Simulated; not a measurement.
# Al_Mg (+1) in a 90-atom cell of MgAl2C2 (P-3m1)

Aim: the structure, spin and electronic states of Al_Mg in MgAl2C2 (P-3m1) with charge +1. The model is a cell of 90 host atoms with 1 Mg taken out and 1 Al put in.

Method: plane-wave PAW DFT, r2SCAN; relaxation and single points of a defect supercell at fixed charge in a uniform background.

## (1) Set-up

The cell holds 90 atoms: 17 Mg, 37 Al and 36 C. Its edges and angles: a = 10.118 Å, b = 10.118 Å, c = 11.569 Å, α = 90.0°, β = 90.0°, γ = 120.0°. It derives from MgAl2C2 (space group P-3m1). Nearest the centre at fractional (0.667, 0.667, 0.500): Al86 at 0.00 Å, C79 at 2.50 Å, C55 at 2.50 Å, C45 at 2.50 Å, C49 at 2.50 Å, C85 at 2.50 Å, C89 at 2.50 Å, Al73 at 2.81 Å. The cell carries charge +1.

As a file:

```xyz
90
Lattice="10.1182 0.0000 0.0000 -5.0591 8.7626 0.0000 0.0000 0.0000 11.5686" Properties=species:S:1:pos:R:3 pbc="T T T"
Mg    0.0000    0.0000    0.0000
Al    1.6864    0.9736    2.0278
Al    0.0000    1.9472    3.7566
C     0.0000    1.9472    1.5638
C     1.6864    0.9736    4.2205
Mg    0.0000    0.0000    5.7843
Al    1.6864    0.9736    7.8121
Al    0.0000    1.9472    9.5409
C     0.0000    1.9472    7.3482
C     1.6864    0.9736   10.0048
Mg   -1.6864    2.9209    0.0000
Al    0.0000    3.8945    2.0278
Al   -1.6864    4.8681    3.7566
C    -1.6864    4.8681    1.5638
C     0.0000    3.8945    4.2205
Mg   -1.6864    2.9209    5.7843
Al    0.0000    3.8945    7.8121
Al   -1.6864    4.8681    9.5409
C    -1.6864    4.8681    7.3482
C     0.0000    3.8945   10.0048
Mg   -3.3727    5.8417    0.0000
Al   -1.6864    6.8154    2.0278
Al   -3.3727    7.7890    3.7566
C    -3.3727    7.7890    1.5638
C    -1.6864    6.8154    4.2205
Mg   -3.3727    5.8417    5.7843
Al   -1.6864    6.8154    7.8121
Al   -3.3727    7.7890    9.5409
C    -3.3727    7.7890    7.3482
C    -1.6864    6.8154   10.0048
Mg    3.3727    0.0000    0.0000
Al    5.0591    0.9736    2.0278
Al    3.3727    1.9472    3.7566
C     3.3727    1.9472    1.5638
C     5.0591    0.9736    4.2205
Mg    3.3727    0.0000    5.7843
Al    5.0591    0.9736    7.8121
Al    3.3727    1.9472    9.5409
C     3.3727    1.9472    7.3482
C     5.0591    0.9736   10.0048
Mg    1.6864    2.9209    0.0000
Al    3.3727    3.8945    2.0278
Al    1.6864    4.8681    3.7566
C     1.6864    4.8681    1.5638
C     3.3727    3.8945    4.2205
Mg    1.6864    2.9209    5.7843
Al    3.3727    3.8945    7.8121
Al    1.6864    4.8681    9.5409
C     1.6864    4.8681    7.3482
C     3.3727    3.8945   10.0048
Mg    0.0000    5.8417    0.0000
Al    1.6864    6.8154    2.0278
Al    0.0000    7.7890    3.7566
C     0.0000    7.7890    1.5638
C     1.6864    6.8154    4.2205
Mg    0.0000    5.8417    5.7843
Al    1.6864    6.8154    7.8121
Al    0.0000    7.7890    9.5409
C     0.0000    7.7890    7.3482
C     1.6864    6.8154   10.0048
Mg    6.7455    0.0000    0.0000
Al    8.4318    0.9736    2.0278
Al    6.7455    1.9472    3.7566
C     6.7455    1.9472    1.5638
C     8.4318    0.9736    4.2205
Mg    6.7455    0.0000    5.7843
Al    8.4318    0.9736    7.8121
Al    6.7455    1.9472    9.5409
C     6.7455    1.9472    7.3482
C     8.4318    0.9736   10.0048
Mg    5.0591    2.9209    0.0000
Al    6.7455    3.8945    2.0278
Al    5.0591    4.8681    3.7566
C     5.0591    4.8681    1.5638
C     6.7455    3.8945    4.2205
Mg    5.0591    2.9209    5.7843
Al    6.7455    3.8945    7.8121
Al    5.0591    4.8681    9.5409
C     5.0591    4.8681    7.3482
C     6.7455    3.8945   10.0048
Mg    3.3727    5.8417    0.0000
Al    5.0591    6.8154    2.0278
Al    3.3727    7.7890    3.7566
C     3.3727    7.7890    1.5638
C     5.0591    6.8154    4.2205
Al    3.3727    5.8417    5.7843
Al    5.0591    6.8154    7.8121
Al    3.3727    7.7890    9.5409
C     3.3727    7.7890    7.3482
C     5.0591    6.8154   10.0048
```

The host's dielectric constants go in as inputs: (7.68, 7.68, 8.94) for the electrons alone, (16.33, 16.33, 31.71) with the ions, computed on the host (DFPT, PBEsol).

The cell's shortest repeat is 10.1 Å.

## (2) Relaxation, r2SCAN

Random displacements of about 0.08 Å break the site symmetry at the start, so that the relaxation can reach a distorted minimum if there is one. Forces are taken at one point at (¼, ¼, ¼). The cell holds 1 electron fewer than the neutral one, with a uniform background that keeps it neutral on the whole.

Contents of qp1.relax/input.yaml:

```yaml
crystal:
  lattice:
    - [3.37272626, 0.0, 0.0]
    - [-1.68636313, 2.92086662, 0.0]
    - [0.0, 0.0, 5.78431583]
  atoms:
    - { symbol: Mg, position: [0.0, 0.0, 0.0] }
    - { symbol: Al, position: [0.66666667, 0.33333333, 0.35056139] }
    - { symbol: Al, position: [0.33333333, 0.66666667, 0.64943861] }
    - { symbol: C, position: [0.33333333, 0.66666667, 0.27036] }
    - { symbol: C, position: [0.66666667, 0.33333333, 0.72964] }
  supercell: [3, 3, 2]
  defects: [{ substitution: { at: 85, symbol: Al } }]
total_charge: 1
basis:
  ecutwfc: 500
  xc_grid: 2
hamiltonian:
  xc: r2scan
kpoints:
  mp_grid: { grid: [1, 1, 1], shift: [0.25, 0.25, 0.25] }
scf:
  occupations: { method: fixed }
  max_iter: 100
output:
  forces: true
  charged_corrections:
    epsilon: [7.68, 7.68, 8.94]
    static_epsilon: [16.33, 16.33, 31.71]
relax:
  f_tol: 0.02
  max_steps: 80
  random_displacement: { amplitude: 0.08, seed: 1963 }
checkpoint:
  write: "../qp1.relax.run"
  compress: false
  write_wavefunctions: true
  write_every: 100000
```

The run is started by

```bash
> dft run input.yaml --threads 4 --pin off --max-ram 6594MiB --backend cpu --events-out ev --progress --plain --runs-dir out
```

Numbers of over 12 decimals in the logs are rounded to 6 here.

The program printed:

```text
[... repeated set-up lines and file paths are left out, and long positions are rounded to six places ...]
Engine: dft, aarch64-unknown-linux-gnu
Pseudopotentials: kind: paw
Pseudopotential: Mg, paw, valence charge 10, recommended cutoff 500 eV (meta_gga), Mg.paw
Pseudopotential: Al, paw, valence charge 3, recommended cutoff 500 eV (meta_gga), Al.paw
Pseudopotential: C, paw, valence charge 4, recommended cutoff 500 eV (meta_gga), C.paw
Functional definition: r2SCAN
  parameter k0 = 0.174
  parameter k1 = 0.065
  parameter a1 = 4.9479
  exchange = r2scan_x(k0 = k0, k1 = k1, a1 = a1)
  correlation = r2scan_c
Crystal: 90 atoms, lattice volume = 1025.693 Å³
Basis set: ecut = 500 eV, 25975 PW (Γ), exchange–correlation on 150×150×180 points (8 copies of the dense FFT grid, shifted against one another)
Bands: 302, of which v1, the nominal top of the filled ones, is band 212 counted from 1 (211 counted from 0)
Symmetry: 1 space group operations
k-points: 1
Non-local potential: Mg, projectors of the file, l = 0: 3, l = 1: 2, l = 2: 1
Non-local potential: Al, projectors of the file, l = 0: 2, l = 1: 2, l = 2: 1
Non-local potential: C, projectors of the file, l = 0: 2, l = 1: 2, l = 2: 1
PAW form: soft (Blöchl's): semilocal exchange-correlation on the pseudo side does not see the compensation charge
PAW frozen core: Mg, regenerated for the run's functional (the file was generated under x = pbe(κ = 0.804, μ = 0.219515), c = pbe(β = 0.066725))
PAW frozen core: Al, regenerated for the run's functional (the file was generated under x = pbe(κ = 0.804, μ = 0.219515), c = pbe(β = 0.066725))
PAW frozen core: C, regenerated for the run's functional (the file was generated under x = pbe(κ = 0.804, μ = 0.219515), c = pbe(β = 0.066725))
PAW one-centre angular grid: Mg, 302 points (default); XC on 224 Gauss nodes
PAW one-centre angular grid: Al, 302 points (default); XC on 160 Gauss nodes
PAW one-centre angular grid: C, 302 points (default); XC on 239 of its mesh's 2573 points in the sphere
Initial density: superposition of atomic densities (neutral atoms scaled as one to the charged cell's electrons: chi_scale 0, normalization atom), corrected by the library's trained network
Initial wavefunctions: pseudopotential atomic-orbital guess
Functional: x = r2scan, c = r2scan; τ floored in thin density (d = 2e-4 eV/Å³)
SCF iter   1: F=—  HF=-61824.666942 eV  |F-HF|=—  |Δ(HF+E_count)|=         —  Δρ=9.78e-3  dr2=8.05e-1  dr2_τ=4.93e0  ethr=1.77e-3  ⟨swp⟩=4.0  Hψ=935  notcnv=0  defer=85
preconditioner: auto → Resta (q_TF=auto, 2.355 Å⁻¹)  ε∞=4.1  [insulator: Δε(μ)=2.405 eV  Ē_g=11.217 eV  n_scr=224 (ndim 8)  ℏωp=19.7 eV  f_vac=0.000  ε∞_Penn≈4.1]
SCF iter   2: F=—  HF=-61826.824569 eV  |F-HF|=—  |Δ(HF+E_count)|=    2.16e0  Δρ=5.31e-3  dr2=2.37e-1  dr2_τ=3.75e-3  ethr=1.90e-4  ⟨swp⟩=3.0  Hψ=509  notcnv=0  defer=88
SCF iter   3: F=—  HF=-61826.812609 eV  |F-HF|=—  |Δ(HF+E_count)|=   1.20e-2  Δρ=1.49e-3  dr2=1.46e-2  dr2_τ=2.34e-3  ethr=5.58e-5  ⟨swp⟩=3.0  Hψ=366  notcnv=0  defer=88
SCF iter   4: F=—  HF=-61826.815057 eV  |F-HF|=—  |Δ(HF+E_count)|=   2.45e-3  Δρ=3.68e-4  dr2=1.65e-3  dr2_τ=3.08e-4  ethr=3.45e-6  ⟨swp⟩=2.0  Hψ=364  notcnv=0  defer=88
SCF iter   5: F=—  HF=-61826.815820 eV  |F-HF|=—  |Δ(HF+E_count)|=   7.63e-4  Δρ=1.05e-4  dr2=1.18e-4  dr2_τ=2.18e-6  ethr=3.88e-7  ⟨swp⟩=2.0  Hψ=427  notcnv=0  defer=88
SCF iter   6: F=—  HF=-61826.815926 eV  |F-HF|=—  |Δ(HF+E_count)|=   1.06e-4  Δρ=2.79e-5  dr2=1.09e-5  dr2_τ=1.16e-6  ethr=2.78e-8  ⟨swp⟩=2.0  Hψ=362  notcnv=0  defer=88
SCF iter   7: F=-61826.815927 eV  HF=-61826.815928 eV  |F-HF|=3.04e-7  |Δ(HF+E_count)|=   2.04e-6  Δρ=9.32e-6  dr2=1.27e-6  dr2_τ=1.07e-7  ethr=2.36e-9  ⟨swp⟩=3.0  Hψ=722  notcnv=0
SCF 1 converged in 7 iterations: F = -61826.815927 eV  dr2 = 1.27e-6
  greatest PAW one-centre occupation: 1.000 electrons in one spin orbital (limit 2), on the Mg atom at site 0 (counted from 0), in its partial waves of l = 0
relax step   1: F+E_penalty+E_count = -61826.81592735 eV  Δ(F+E_penalty+E_count) = +0.000e0 eV  max|allowed force component| = 2.313e0 eV/Å  Δτ_max = 0.0000 Å  (7 SCF iters, dr2 threshold 1.00e-5 eV, accepted)
[... the SCF cycles and remarks between the steps are left out from here to the last step ...]
relax step   2: F+E_penalty+E_count = -61830.55121514 eV  Δ(F+E_penalty+E_count) = -3.735e0 eV  max|allowed force component| = 1.147e0 eV/Å  Δτ_max = 0.1466 Å  (6 SCF iters, dr2 threshold 1.00e-4 eV, accepted)
relax step   3: F+E_penalty+E_count = -61831.66242568 eV  Δ(F+E_penalty+E_count) = -1.111e0 eV  max|allowed force component| = 7.708e-2 eV/Å  Δτ_max = 0.0759 Å  (6 SCF iters, dr2 threshold 8.22e-5 eV, accepted)
relax step   4: F+E_penalty+E_count = -61831.65290881 eV  Δ(F+E_penalty+E_count) = +9.517e-3 eV  max|allowed force component| = 2.033e-1 eV/Å  Δτ_max = 0.0279 Å  (7 SCF iters, rejected (line search))
relax step   5: F+E_penalty+E_count = -61831.66700500 eV  Δ(F+E_penalty+E_count) = -4.579e-3 eV  max|allowed force component| = 3.015e-2 eV/Å  Δτ_max = 0.0102 Å  (6 SCF iters, accepted)
SCF iter   1: F=—  HF=-61831.668039 eV  |F-HF|=—  |Δ(HF+E_count)|=         —  Δρ=4.86e-4  dr2=4.00e-3  dr2_τ=4.03e-3  ethr=1.41e-5  ⟨swp⟩=5.0  Hψ=520  notcnv=0  defer=88
SCF iter   2: F=—  HF=-61831.668144 eV  |F-HF|=—  |Δ(HF+E_count)|=   1.05e-4  Δρ=2.61e-4  dr2=9.18e-4  dr2_τ=1.63e-5  ethr=9.44e-7  ⟨swp⟩=2.0  Hψ=347  notcnv=0  defer=88
SCF iter   3: F=—  HF=-61831.667992 eV  |F-HF|=—  |Δ(HF+E_count)|=   1.52e-4  Δρ=5.59e-5  dr2=3.54e-5  dr2_τ=4.74e-6  ethr=2.17e-7  ⟨swp⟩=2.0  Hψ=406  notcnv=0  defer=85
SCF iter   4: F=—  HF=-61831.668392 eV  |F-HF|=—  |Δ(HF+E_count)|=   4.00e-4  Δρ=2.06e-5  dr2=3.48e-6  dr2_τ=2.86e-7  ethr=8.36e-9  ⟨swp⟩=2.0  Hψ=362  notcnv=0  defer=84
SCF iter   5: F=—  HF=-61831.668394 eV  |F-HF|=—  |Δ(HF+E_count)|=   1.59e-6  Δρ=4.47e-6  dr2=2.24e-7  dr2_τ=2.55e-8  ethr=8.20e-10  ⟨swp⟩=2.0  Hψ=362  notcnv=0  defer=84
SCF iter   6: F=-61831.668394 eV  HF=-61831.668394 eV  |F-HF|=2.51e-9  |Δ(HF+E_count)|=   9.83e-8  Δρ=1.22e-6  dr2=1.52e-8  dr2_τ=1.50e-9  ethr=2.36e-11  ⟨swp⟩=4.0  Hψ=767  notcnv=0
SCF 6 converged in 6 iterations: F = -61831.668394 eV  dr2 = 1.52e-8
relax step   6: F+E_penalty+E_count = -61831.66839399 eV  Δ(F+E_penalty+E_count) = -1.389e-3 eV  max|allowed force component| = 1.282e-2 eV/Å  Δτ_max = 0.0239 Å  (6 SCF iters, accepted)
NSCF: frozen V_eff on 1 k-points
the band table was solved once a step of the walk had ended and its energy, with any forces and stress, was formed, with the checks that follow a solve (1446 applications of the Hamiltonian). They found nothing against the state; [...]
iter 1 solved again at ethr=3.59e-12 eV; its pass at ethr=3.10e-3 eV (dr2=1.52e-8 eV) is discarded
SCF iter   1: F=—  HF=-61831.668394 eV  |F-HF|=—  |Δ(HF+E_count)|=         —  Δρ=1.22e-6  dr2=1.52e-8  dr2_τ=1.50e-9  ethr=3.59e-12  ⟨swp⟩=1.0  Hψ=841  notcnv=0
SCF iter   2: F=-61831.668394 eV  HF=-61831.668394 eV  |F-HF|=3.35e-9  |Δ(HF+E_count)|=   4.09e-9  Δρ=6.53e-7  dr2=3.69e-9  dr2_τ=1.84e-10  ethr=3.59e-12  ⟨swp⟩=3.0  Hψ=556  notcnv=0
SCF 7 converged in 2 iterations: F = -61831.668394 eV  dr2 = 3.69e-9
NSCF: frozen V_eff on 1 k-points
the band table was solved once a step of the walk had ended and its energy, with any forces and stress, was formed, with the checks that follow a solve (912 applications of the Hamiltonian). They found nothing against the state; [...]
SCF converged after 2 iterations
Free energy (F): -61831.668394 eV
Harris-Foulkes:  -61831.668394 eV  (|F-HF|=3.35e-9)
Internal energy: -61831.668394 eV  (E = F + TS)
E sigma→0 (E₀):  -61831.668394 eV
Fermi energy:    8.337963 eV
--- Per-component energies (eV) ---
  E_band       = -4944.381173
  E_kinetic    = 5449.861635
  E_local      = -31609.259387  (includes V_loc(G=0)·N_el)
  E_nonlocal   = 2911.951848
  E_hartree    = 11718.656916
  E_xc         = -3590.533508
  E_vxc        = -4255.907851  (∫ρ·V_xc dr)
  E_paw        = -26166.974429  (= ΣΔE_a)
  E_vpaw       = -1093.477668  (= ΣTr[D̂ρ^β])
  E_aug_tail   = 0.000080  (compensation charges beyond the density's cutoff)
  E_vtau       = 215.136345  (kinetic-family band-sum trace: ∫τ·v_τ [+ j·A + Jᵃ·Aᵃ] dr)
  E_ewald      = -20541.810159
  E_core_change = -3.561391  (= ΣΔE_core)
  E_smearing   = -0.000000  (= −TS)
  E_closure    = -0.000000  (closes the sum)
  E_deformation_potential = 17.321908  (in the stress; not in F)
  Σ components = -61831.668394   (vs F -61831.668394, Δ=0.00e0)
--- Forces (eV/Å), atoms counted from 1 ---
  atom   1  Mg     0.00068878     0.00046068    -0.00160374
  atom   2  Al    -0.00549662     0.00517051     0.00175516
  [... 42 atoms left out ...]
  atom  45  C     -0.00447665     0.00772907    -0.00321872
  [... 3 atoms left out ...]
  atom  49  C      0.00646446    -0.00367291    -0.00438375
  [... 5 atoms left out ...]
  atom  55  C     -0.00750804     0.00485005    -0.00667317
  [... 17 atoms left out ...]
  atom  73  Al     0.00414321    -0.00248626    -0.00088591
  [... 5 atoms left out ...]
  atom  79  C      0.00615089    -0.00469947    -0.00050373
  [... 3 atoms left out ...]
  atom  83  Al     0.00304153    -0.00294617    -0.00129490
  [... 1 atom left out ...]
  atom  85  C     -0.00853797     0.00074924     0.00019775
  atom  86  Al     0.00002687     0.00225144     0.00259120
  atom  87  Al    -0.00207456     0.00262888     0.00216702
  [... 1 atom left out ...]
  atom  89  C     -0.00098242    -0.00601129    -0.00408473
  [... 1 atom left out ...]
  max |Σ_I F_I| component: 1.61e-2 eV/Å
--- Charged-cell corrections in eV (Makov–Payne, q = +1.000 e, ε = [16.330, 16.330, 31.710]) ---
  F (periodic)     = -61831.668394  (uncorrected; the corrections below are reported, never added to it)
  E_corr1          = +0.099744  (monopole, q²α_M/2ε̄L, of the cell on which ε is isotropic)
  F Makov-Payne    = -61831.568650  (F + E_corr1; no measured alignment; for a localised charge, not one spread in a band: unchecked)
  no potential alignment in this run, which stands beside a crystal: run the host's input off dft write-host-input, and read the two finished runs by dft place-levels (neither reads a slab, a wire or a sheet, whose cell leaves a vacuum)
--- Band table (eV) ---
  k-point 0: bands = ["-69.5853", "-69.5822", "-69.5414", "-69.5200", [... 294 left out ...] "16.4495", "16.6119", "16.6552", "16.6834"]
--- Relaxed structure (6 steps of the walk, 5 accepted, 0 SCFs on fresh bases) ---
  F+E_penalty+E_count = -61831.66839399 eV   max|allowed force component| = 1.282e-2 eV/Å
  atoms:
    - { symbol: Mg, position: [0.002123, 0.002222, 0.000223] }
    - { symbol: Al, position: [0.222555, 0.111734, 0.176831] }
    [... 42 atoms left out ...]
    - { symbol: C, position: [0.558068, 0.450020, 0.371553] }
    [... 3 atoms left out ...]
    - { symbol: C, position: [0.450146, 0.558266, 0.628917] }
    [... 5 atoms left out ...]
    - { symbol: C, position: [0.557772, 0.776511, 0.371006] }
    [... 17 atoms left out ...]
    - { symbol: Al, position: [0.778587, 0.555729, 0.325751] }
    [... 5 atoms left out ...]
    - { symbol: C, position: [0.776437, 0.557824, 0.629559] }
    [... 3 atoms left out ...]
    - { symbol: Al, position: [0.778572, 0.890269, 0.325790] }
    [... 1 atom left out ...]
    - { symbol: C, position: [0.884415, 0.776241, 0.371431] }
    - { symbol: Al, position: [0.666623, 0.666751, 0.500323] }
    - { symbol: Al, position: [0.890244, 0.778630, 0.674737] }
    [... 1 atom left out ...]
    - { symbol: C, position: [0.776250, 0.884462, 0.629083] }
    [... 1 atom left out ...]
```

Elapsed: 2.7 min, on 4 threads of Arm Neoverse V2, shared host; peak memory 2.6 GiB; 10 min of CPU time.

Step by step:

| step | energy less that of the first step (eV) | largest force component (eV/Å) |
| --- | --- | --- |
| 1 | 0.0000 | 2.3131 |
| 2 | -3.7353 | 1.1469 |
| 3 | -4.8465 | 0.0771 |
| 4 | -4.8370 | 0.2033 |
| 5 | -4.8511 | 0.0302 |
| 6 | -4.8525 | 0.0128 |

Relaxation step 4 was tried and not accepted.

The atoms that moved most (Å, from the sites as typed, ahead of the random displacement, the mean shift of all atoms taken out):

| atom | dx | dy | dz | length |
| --- | --- | --- | --- | --- |
| C49 | 0.042 | 0.019 | -0.075 | 0.088 |
| C45 | -0.005 | 0.044 | 0.075 | 0.087 |
| C85 | -0.040 | -0.018 | 0.074 | 0.086 |
| C89 | 0.005 | -0.043 | -0.073 | 0.085 |
| C55 | 0.027 | -0.016 | 0.069 | 0.076 |
| C79 | -0.027 | 0.015 | -0.068 | 0.074 |
| C20 | 0.006 | 0.007 | -0.028 | 0.030 |
| C34 | 0.003 | 0.008 | 0.027 | 0.028 |

The largest force component ends at 0.0128 eV/Å, within the tolerance of 0.02 eV/Å. The energy fell by 4.85 eV, counted from the randomly displaced start.

Neighbours of Al86 at the end:

| atom | distance (Å) |
| --- | --- |
| C49 | 2.411 |
| C45 | 2.414 |
| C89 | 2.420 |
| C85 | 2.422 |
| C55 | 2.431 |
| C79 | 2.431 |
| Al47 | 2.809 |
| Al57 | 2.809 |
| Al43 | 2.809 |
| Al73 | 2.810 |
| Al87 | 2.813 |
| Al83 | 2.813 |

[end of part 1 of 2]

[Logs are printed without paths, hosts, clocks, repeated set-up lines and the standing remarks that a program may print on its own settings, such as how far it seeks lower states.]

[Hosts, paths, dates, database ids (printed as entryN), source tags and the programs' standing remarks are cut or masked in the printed files.]

[A defect's name tells the site on which it was built; relaxed atoms can leave that site.]

[For some hosts the program warned that the k-mesh of the response run may be too coarse for force constants and the static dielectric constant; such warnings are not shown here.]
